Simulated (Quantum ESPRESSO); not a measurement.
Computed results, one entry a study.

```json
{"subject": "Au (Fm-3m): coupling and resistivity with EPW", "lattice_ang": [[-0.0, 2.0774, 2.0774], [2.0774, -0.0, 2.0774], [2.0774, 2.0774, -0.0]], "atoms": [["Au", 0.0, 0.0, 0.0]], "method": "DFT PBE, scalar-relativistic, plane waves, PseudoDojo 0.4.1 norm-conserving pseudopotentials", "program": "Quantum ESPRESSO 7.5", "settings_of_one_run": "cutoff 1034 eV, cold occupations, smearing width 0.2721 eV, n Wannier 9, projections Au: s;p;d, frozen window top 2.5 eV over the Fermi level, coarse k mesh 8×8×8, 4×4×4 q-mesh, 12×12×12 k-mesh, fine q mesh 24×24×24, fine mesh 48×48×48, delta width 0 eV; 0 is adaptive, window 0.32 eV, temperatures (150, 200, 273, 300, 400, 500) K", "cost": "19 runs, 73 min in all on 8 MPI ranks of Arm Neoverse V1, shared host (the runs of this entry)", "notes": "The last refinement of the mesh moved the resistivity by 6 %, so it is not converged, and no rank of the meshes against a measured value means much. N(E_F) runs from 0.096 to 0.18 states/eV a spin over these sums; λ is quoted for fine k 40×40×40, q 20×20×20, width 0.1 eV, and it is not converged. Between 150 and 500 K the resistivity rises by a factor of 3.76, against 3.33 for a straight line through the origin. Spin–orbit coupling is left out, though Au is heavy. The q mesh of ph.x (4×4×4), the k mesh and smearing of the ground state (12×12×12) and EPW’s coarse k mesh (8×8×8) were not varied. Only scattering by harmonic phonons counts; impurities, grain boundaries and thermal expansion are left out, and μ* is typed.", "results": {"wannier_functions_band_error": "9 functions; 8 meV r.m.s.", "coupling_constant_lambda_fine_k_40x40x40_q_20x20x20_width_0p1_ev_window_0p41_ev": "0.209", "omega_log": "8.32 meV", "tc_at_mu_star_0p13_allen_dynes": "under 1 mK", "resistivity_at_300_k_24x24x24": "2.29 μΩ cm", "resistivity_at_300_k_32x32x32": "3.38 μΩ cm", "resistivity_at_300_k_40x40x40": "2.60 μΩ cm", "resistivity_at_300_k_48x48x48": "2.45 μΩ cm"}}
```

[The logs of pw.x and epw.x are selected lines.]

[Logs are printed without paths, hosts, clocks, repeated set-up lines and the standing remarks that a program may print on its own settings, such as how far it seeks lower states.]

[Hosts, paths, dates, database ids (printed as entryN), source tags and the programs' standing remarks are cut or masked in the printed files.]
